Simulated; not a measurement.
# Angle-resolved view of trilayer SnO, part 3 of 4

Aim: the bands that angle-resolved photoemission would see on trilayer SnO, and the vacuum level.

DFT, PBEsol, plane-wave PAW, default files, scalar-relativistic (the session's first sound run).

So far, gap on the k-mesh (eV): step 2 (relaxation) 0.501.

### Step 3. Layer-resolved bands, DOS and potential (continued)

Shapes are the site's partial DOS without matrix elements, which overweights lines from ligand s bands. Emission peaks, by row:

```csv
line,energy (eV),height (%)
O K,-7.967,39.27
O K,-4.867,90.76
O K,-2.867,100
O K,-1.417,43.38
"O K, E along x",-7.967,44.92
"O K, E along x",-5.467,72
"O K, E along x",-2.767,128.3
"O K, E along y",-7.967,44.92
"O K, E along y",-5.467,72
"O K, E along y",-2.767,128.3
"O K, E along z",-7.867,28.16
"O K, E along z",-4.817,137.2
"O K, E along z",-1.317,75.91
```

The spectra weight each projected shell by its atomic cross section (Dirac–Hartree–Slater) and angular factor, for linear light with the analyser at 10° from the polarisation. Broadening, on top of any smearing of the DOS itself: a Gaussian of 0.3 eV and a Lorentzian of 0.1 eV plus 0.05 times the binding energy (full widths), Fermi edge at 77 K. Each atom is damped by exp[−depth/(λ cos θ)], θ = 45° from the normal, λ from the universal curve. Curves are cut 10 eV under the photon energy, above any shell that the free atom's threshold puts out of reach, or at the lower edge of the window: 11.2 eV at 21.2 eV, 23.6 eV at 100 eV, 23.6 eV at 600 eV, 23.6 eV at 1486.7 eV and 23.6 eV at 9251.7 eV. Dipole terms alone, which is rough above 3 keV; no background, satellites or final-state effects.

How the area divides among the shells (%):

```csv
shell,21.2 eV,100 eV,600 eV,1486.7 eV,9251.7 eV
Sn 5s,0.0,1.5,1.9,3.2,28.2
Sn 5p,9.0,0.2,1.0,1.7,6.5
Sn 4d,0.0,53.4,88.6,89.3,56.9
O 2s,0.0,12.6,6.6,5.3,8.3
O 2p,91.0,32.4,1.9,0.5,0.1
```

Regions along c: top from 16.0 to 23.4 Å, middle from 11.5 to 16.0 Å.

States with weight above 0.08 nearest the zero at M of the zone, within the window kept, -7.7 to 3.2 eV (levels that the program groups as degenerate share a row):

```csv
E (eV),"weight, total","weight, top","weight, middle"
-2.23,1.00,0.50,0.00
-2.23,1.00,0.50,0.00
-1.92,1.00,0.36,0.27
-1.92,1.00,0.36,0.27
-1.42,1.00,0.40,0.20
-1.42,1.00,0.40,0.21
0.49,1.00,0.24,0.51
0.49,1.00,0.24,0.51
1.49,1.00,0.36,0.27
1.49,1.00,0.36,0.27
```

States with weight above 0.08 nearest the zero at Γ of the zone, within the window kept, -7.7 to 3.2 eV (levels that the program groups as degenerate share a row):

```csv
E (eV),"weight, total","weight, top","weight, middle"
-2.91,1.00,0.50,0.00
-2.91,1.00,0.50,0.01
-2.91,1.00,0.50,0.00
-1.25,1.00,0.34,0.32
-0.48,1.00,0.43,0.15
-0.05,1.00,0.21,0.57
1.67,1.00,0.26,0.47
1.70,1.00,0.43,0.14
1.90,1.00,0.47,0.06
2.26,1.00,0.33,0.33
```

States with weight above 0.08 nearest the zero at X of the zone, within the window kept, -7.7 to 3.2 eV (levels that the program groups as degenerate share a row):

```csv
E (eV),"weight, total","weight, top","weight, middle"
-5.14,2.00,0.42,1.16
-4.85,2.00,0.93,0.14
-4.59,2.00,0.12,1.75
-4.59,2.00,0.62,0.77
-4.51,2.00,0.96,0.07
-4.49,2.00,0.94,0.11
-2.13,2.00,0.53,0.94
-1.64,2.00,0.67,0.66
-1.25,2.00,0.81,0.38
2.34,2.00,0.98,0.03
```

The largest force component on a free atom is 0.084 eV/Å. The relaxation held a dispersion term that this run leaves out, so the two needn't agree; the term doesn't enter the levels.

### Step 4. With spin–orbit coupling

This step: DFT, PBEsol, plane-wave PAW, default files, with spin-orbit coupling.

Spin–orbit coupling splits and shifts levels of heavy atoms, so the bands are solved again with spinors.

The input, input.yaml:

```yaml
crystal:
  lattice:
    - [3.8712032019, 0.0, 0.0]
    - [0.001250165, 3.8712030001, 0.0]
    - [0.0, 0.0, 27.5496638434]
  atoms:
    - { symbol: Sn, position: [0.7543309586, 0.7543309586, 0.7049354092] }
    - { symbol: O, position: [0.2541535166, 0.7541157975, 0.6639553512] }
    - { symbol: O, position: [0.7541157975, 0.2541535166, 0.6639553512] }
    - { symbol: Sn, position: [0.254436492, 0.254436492, 0.6228980062] }
    - { symbol: Sn, position: [0.7540526425, 0.7540526425, 0.5405829888] }
    - { symbol: O, position: [0.7543075927, 0.2543075927, 0.5] }
    - { symbol: O, position: [0.2543075927, 0.7543075927, 0.5] }
    - { symbol: Sn, position: [0.2540526425, 0.2540526425, 0.4594170112] }
    - { symbol: Sn, position: [0.754436492, 0.754436492, 0.3771019938] }
    - { symbol: O, position: [0.2541157975, 0.7541535166, 0.3360446488] }
    - { symbol: O, position: [0.7541535166, 0.2541157975, 0.3360446488] }
    - { symbol: Sn, position: [0.2543309586, 0.2543309586, 0.2950645908] }
kpoints:
  mp_grid: { grid: [10, 10, 1] }
  band_path:
    path: [[0.5, 0.5, 0.0], [0.0, 0.0, 0.0], [0.5, 0.0, 0.0], [0.5, 0.5, 0.0]]
    npoints: 20
scf:
  occupations: { method: fermi_dirac, width: 0.05 }
  n_extra_bands: 26
hamiltonian:
  xc: pbesol
  pseudopotentials: { kind: paw_fr }
output:
  forces: true
  write_potential: true
  volumetric_format: []
  fatbands: true
magnetization:
  noncollinear: true
  spin_orbit: true
```

Launch:

```
> dft run input.yaml --threads 4 --pin off --max-ram 14336MiB --backend cpu --events-out ev --progress --plain --runs-dir out
```

Numbers of over 12 decimals in the logs are rounded to 6 here.

Output:

```text
[...]
non-collinear run that drives no moment, with spin-orbit: no starting moment large enough to seed its density (crystal.atoms[].spin), no starting occupations that ask for one, no magnetisation constraint and no magnetic field, so the semilocal B_xc is pinned to zero
Crystal: 12 atoms, lattice volume = 412.865 Å³
Basis set: ecut = 420 eV, 8157 PW (Γ), exchange–correlation on 54×54×384 points (8 copies of the dense FFT grid, shifted against one another)
Bands: 146, of which v1, the nominal top of the filled ones, is band 120 counted from 1 (119 counted from 0)
Symmetry: 4 space group operations + 4 with time reversal
[...]
k-points: 31 of 100 (time reversal used)
Projection manifold: j_resolved (fully-relativistic pseudo-atomic orbitals)
[...]
SCF iter   1: F=—  HF=-39086.159668 eV  |F-HF|=—  |Δ(HF+E_count)|=         —  Δρ=8.82e-2  dr2=3.85e1  dr2_m=0.00e0 (ungated)  ethr=3.10e-3  |M|=0.00e0 ∫|m|=0.00e0 μB  |m|>n=0.0e0 m-floor=0.0e0 τ_xc=0.0e0  β_m=0.30  ⟨swp⟩=6.9  Hψ=23343  notcnv=0  defer=150
[...]
spin=Noncollinear: Resta preconditioning applied to the charge; magnetization (m_x, m_y, m_z) channels mix plain (no charge-response kernel on spin).
SCF iter   2: F=—  HF=-39076.959541 eV  |F-HF|=—  |Δ(HF+E_count)|=    9.20e0  Δρ=2.52e-2  dr2=2.57e0  dr2_m=0.00e0 (ungated)  ethr=3.10e-3  |M|=0.00e0 ∫|m|=0.00e0 μB  |m|>n=0.0e0 m-floor=0.0e0 τ_xc=0.0e0  β_m=0.33  ⟨swp⟩=3.1  Hψ=7992  notcnv=0  defer=596
[...]
SCF iter  10: F=-39076.310266 eV  HF=-39076.310266 eV  |F-HF|=3.86e-9  |Δ(HF+E_count)|=   2.99e-7  Δρ=2.94e-6  dr2=2.75e-8  dr2_m=0.00e0 (ungated)  ethr=8.33e-11  |M|=0.00e0 ∫|m|=0.00e0 μB  |m|>n=0.0e0 m-floor=0.0e0 τ_xc=0.0e0  ⟨swp⟩=23.9  Hψ=45810  notcnv=0
SCF 1 converged in 10 iterations: F = -39076.310266 eV  dr2 = 2.75e-8
[...]
SCF converged after 10 iterations
Magnetization: |M| = 0.0000 μB,  M = (+0.0000, +0.0000, +0.0000) μB
Absolute magnetization: 0.0000 μB (∫|m|)
  site 0: m = (+0.0000, +0.0000, +0.0000) μB, |m| = 0.0000 μB  (R = 0.92 Å)
  site 1: m = (+0.0000, +0.0000, +0.0000) μB, |m| = 0.0000 μB  (R = 0.92 Å)
  site 2: m = (+0.0000, +0.0000, +0.0000) μB, |m| = 0.0000 μB  (R = 0.92 Å)
  site 3: m = (+0.0000, +0.0000, +0.0000) μB, |m| = 0.0000 μB  (R = 0.92 Å)
  site 4: m = (+0.0000, +0.0000, +0.0000) μB, |m| = 0.0000 μB  (R = 0.92 Å)
  site 5: m = (+0.0000, +0.0000, +0.0000) μB, |m| = 0.0000 μB  (R = 0.92 Å)
  site 6: m = (+0.0000, +0.0000, +0.0000) μB, |m| = 0.0000 μB  (R = 0.92 Å)
  site 7: m = (+0.0000, +0.0000, +0.0000) μB, |m| = 0.0000 μB  (R = 0.92 Å)
  site 8: m = (+0.0000, +0.0000, +0.0000) μB, |m| = 0.0000 μB  (R = 0.92 Å)
  site 9: m = (+0.0000, +0.0000, +0.0000) μB, |m| = 0.0000 μB  (R = 0.92 Å)
  site 10: m = (+0.0000, +0.0000, +0.0000) μB, |m| = 0.0000 μB  (R = 0.92 Å)
  site 11: m = (+0.0000, +0.0000, +0.0000) μB, |m| = 0.0000 μB  (R = 0.92 Å)
Free energy (F): -39076.310266 eV
[...]
Internal energy: -39076.309886 eV  (E = F + TS)
E sigma→0 (E₀):  -39076.310076 eV
Entropy (-TS):   -0.000380 eV (-0.032 meV/atom)
Fermi energy:    2.932460 eV
[...]
--- Forces (eV/Å), atoms counted from 1 ---
  atom   1  Sn    -0.00185616    -0.00185556     0.08399383
  atom   2  O      0.00203143     0.00362670     0.01745473
  atom   3  O      0.00362735     0.00203026     0.01745473
  atom   4  Sn    -0.00405924    -0.00405793     0.04085146
  atom   5  Sn     0.00329608     0.00329502     0.01888406
  atom   6  O     -0.00303972    -0.00303874    -0.00000000
  atom   7  O     -0.00303972    -0.00303874     0.00000000
  atom   8  Sn     0.00329608     0.00329502    -0.01888406
  atom   9  Sn    -0.00405924    -0.00405793    -0.04085146
  atom  10  O      0.00362735     0.00203026    -0.01745473
  atom  11  O      0.00203143     0.00362670    -0.01745473
  atom  12  Sn    -0.00185616    -0.00185556    -0.08399383
  max |Σ_I F_I| component: 5.07e-7 eV/Å
--- Band table (eV; the first three rows and the last of 31) ---
  k-point 0: bands = [... 116 lower, 2.1730, 2.1730, 2.6052, 2.6052, 4.2876, 4.2876, 4.3248, 4.3248, ... 22 higher]
  k-point 1: bands = [... 116 lower, 2.2279, 2.2279, 2.6425, 2.6425, 4.4564, 4.4565, 4.5614, 4.5614, ... 22 higher]
  k-point 2: bands = [... 116 lower, 2.2022, 2.2022, 2.5326, 2.5327, 4.3877, 4.3877, 5.0884, 5.0885, ... 22 higher]
  k-point 30: bands = [... 116 lower, 1.2306, 1.2306, 1.2308, 1.2308, 3.1398, 3.1398, 3.1400, 3.1400, ... 22 higher]
```

The job ended after 18 min (4 threads of Arm Neoverse V1, shared host; peak memory 5.5 GiB).

This step gave:

* free energy: -39076.3103 eV
* energy at zero smearing: -39076.3101 eV
* Fermi energy: 2.932 eV
* gap on the k-mesh: 0.4873 eV
* gap on the path: 0.4873 eV
* least direct gap on the path: 1.682 eV
* valence top on path: 0 eV
* ionisation potential, upper face: 4.495 eV
* upper vacuum level less the lowest empty level (Kohn–Sham affinity): 4.007 eV
* ionisation potential, lower face: 4.495 eV

The electronic bands at the labelled points (eV, zero at the valence-band maximum; v1 is the highest filled band, c1 the lowest empty one):

```csv
point,v4,v3,v2,v1,c1,c2,c3,c4
M,-1.42,-1.42,-1.42,-1.42,0.49,0.49,0.49,0.49
halfway,-0.99,-0.99,-0.61,-0.61,2.11,2.11,2.16,2.16
Γ,-0.48,-0.48,-0.05,-0.05,1.64,1.64,1.67,1.67
halfway,-0.58,-0.58,-0.34,-0.34,1.80,1.80,2.46,2.46
X,-1.26,-1.26,-1.26,-1.26,2.33,2.33,2.33,2.33
halfway,-1.50,-1.50,-1.49,-1.49,2.00,2.00,2.05,2.05
M,-1.42,-1.42,-1.42,-1.42,0.49,0.49,0.49,0.49
```

Side by side:

```csv
quantity,this run,base run,difference
"ionisation potential, upper face (eV)",4.4946,4.49,0.00460
upper vacuum level less the lowest empty level (Kohn–Sham affinity) (eV),4.0073,3.9959,0.0114
gap on the k-mesh (eV),0.48731,0.49411,-0.00679
```

The path shows an indirect gap of 0.49 eV (valence top between M and Γ, conduction bottom at M). The least direct gap is 1.68 eV.

### Step 5. Other settings

This step: DFT, PBEsol, plane-wave PAW, default files, scalar-relativistic; changed: scf.occupations.method = "tetrahedron", hamiltonian.dispersion = "d4", crystal.symmetry = {"detect": false}.

Some settings are changed to see whether the read-outs move.

input.yaml: that of step 4 with these lines changed.

```diff
@@ -18,13 +18,12 @@
     - { symbol: Sn, position: [0.2543309586, 0.2543309586, 0.2950645908] }
+  symmetry: { detect: false }
 kpoints:
   mp_grid: { grid: [10, 10, 1] }
-  band_path:
-    path: [[0.5, 0.5, 0.0], [0.0, 0.0, 0.0], [0.5, 0.0, 0.0], [0.5, 0.5, 0.0]]
-    npoints: 20
 scf:
-  occupations: { method: fermi_dirac, width: 0.05 }
-  n_extra_bands: 26
+  occupations: { method: tetrahedron }
+  n_extra_bands: 13
 hamiltonian:
   xc: pbesol
-  pseudopotentials: { kind: paw_fr }
+  pseudopotentials: { kind: paw }
+  dispersion: d4
 output:
@@ -33,5 +32,6 @@
   volumetric_format: []
-  fatbands: true
-magnetization:
-  noncollinear: true
-  spin_orbit: true
+  dos:
+    projected: true
+    de: 0.05
+    e_range: [-30, 12]
+    method: { smearing: { sigma: 0.15, scheme: gaussian } }
```

Output:

```text
Warning: output.forces, output.stress, relax.cell or npt_langevin: where a Kohn–Sham band that disperses or a degenerate level is filled in part under the method tetrahedron, the forces or the stress that this run publishes need not agree with its energy (scf.occupations.method in the input reference, under Limitations); prefer a smearing scheme for the forces or the stress
[...]
Crystal: 12 atoms, lattice volume = 412.865 Å³
Basis set: ecut = 420 eV, 8157 PW (Γ), exchange–correlation on 54×54×384 points (8 copies of the dense FFT grid, shifted against one another)
Bands: 73, of which v1, the nominal top of the filled ones, is band 60 counted from 1 (59 counted from 0)
Symmetry: 1 space group operations
k-points: 52 of 100 (time reversal used)
[...]
SCF iter   1: F=—  HF=-39065.524329 eV  |F-HF|=—  |Δ(HF+E_count)|=         —  Δρ=1.05e-2  dr2=4.25e-1  ethr=1.77e-3  ⟨swp⟩=7.0  Hψ=15211  notcnv=0  defer=20
[...]
SCF iter   9: F=-39065.431742 eV  HF=-39065.431742 eV  |F-HF|=1.12e-8  |Δ(HF+E_count)|=   3.33e-7  Δρ=2.64e-6  dr2=2.55e-8  ethr=8.33e-11  ⟨swp⟩=16.2  Hψ=32056  notcnv=0
SCF 1 converged in 9 iterations: F = -39065.431742 eV  dr2 = 2.55e-8
[...]
SCF converged after 9 iterations
Stability not checked: this state was not tested for a lower state beside it, because cold or Methfessel-Paxton smearing, or corrected tetrahedra, fill the levels in a way that the test cannot read (fill_not_monotonic; see scf.lower_state_search)
Free energy (F): -39065.431742 eV
[...]
Internal energy: -39065.431742 eV  (E = F + TS)
E sigma→0 (E₀):  -39065.431742 eV
Fermi energy:    2.655194 eV
[...]
--- Forces (eV/Å), atoms counted from 1 ---
  atom   1  Sn    -0.00186079    -0.00186020     0.03015738
  atom   2  O      0.00203479     0.00364946     0.00133214
  atom   3  O      0.00365017     0.00203362     0.00133205
  atom   4  Sn    -0.00408624    -0.00408493     0.00758841
  atom   5  Sn     0.00331513     0.00331407     0.00581319
  atom   6  O     -0.00305321    -0.00305231    -0.00000097
  atom   7  O     -0.00305331    -0.00305225    -0.00000075
  atom   8  Sn     0.00331518     0.00331411    -0.00581128
  atom   9  Sn    -0.00408628    -0.00408496    -0.00758562
  atom  10  O      0.00365003     0.00203371    -0.00133409
  atom  11  O      0.00203494     0.00364936    -0.00133421
  atom  12  Sn    -0.00186076    -0.00186015    -0.03015632
  max |Σ_I F_I| component: 4.83e-7 eV/Å
--- Band table (eV; the first three rows and the last of 52) ---
  k-point 0: bands = [... 56 lower, -0.2550, 1.4039, 2.1781, 2.6076, 4.3282, 4.3500, 4.5521, 4.9107, ... 9 higher]
  k-point 1: bands = [... 56 lower, 0.2827, 1.4248, 2.2328, 2.6450, 4.5153, 4.5835, 4.7846, 5.0779, ... 9 higher]
  k-point 2: bands = [... 56 lower, 0.7500, 1.4638, 2.2076, 2.5367, 4.4236, 5.1537, 5.2213, 5.3123, ... 9 higher]
  k-point 51: bands = [... 56 lower, 0.7313, 0.7343, 1.2379, 1.2380, 3.1492, 3.1494, 4.1462, 4.1463, ... 9 higher]
```

Elapsed: 50 s, on 4 threads; peak memory 1.5 GiB.

Numbers from this step:

```yaml
free_energy: -39065.4317 eV
fermi_energy: 2.655 eV
symmetry_operations: 1
gap_on_the_k_mesh: 0.4940 eV
ionisation_potential_upper_face: 4.49 eV
upper_vacuum_level_less_the_lowest_empty_level_kohn_sham_affinity: 3.996 eV
ionisation_potential_lower_face: 4.49 eV
```

(Part 3 of 4 ends here.)

[Logs are printed without paths, hosts, clocks, repeated set-up lines and the standing remarks that a program may print on its own settings, such as how far it seeks lower states.]

[Hosts, paths, dates, database ids (printed as entryN), source tags and the programs' standing remarks are cut or masked in the printed files.]

[Maps of the electrostatic potential energy from the program leave out the sawtooth potential of an applied field or a dipole correction, so their vacuum need not be flat; work functions include it.]
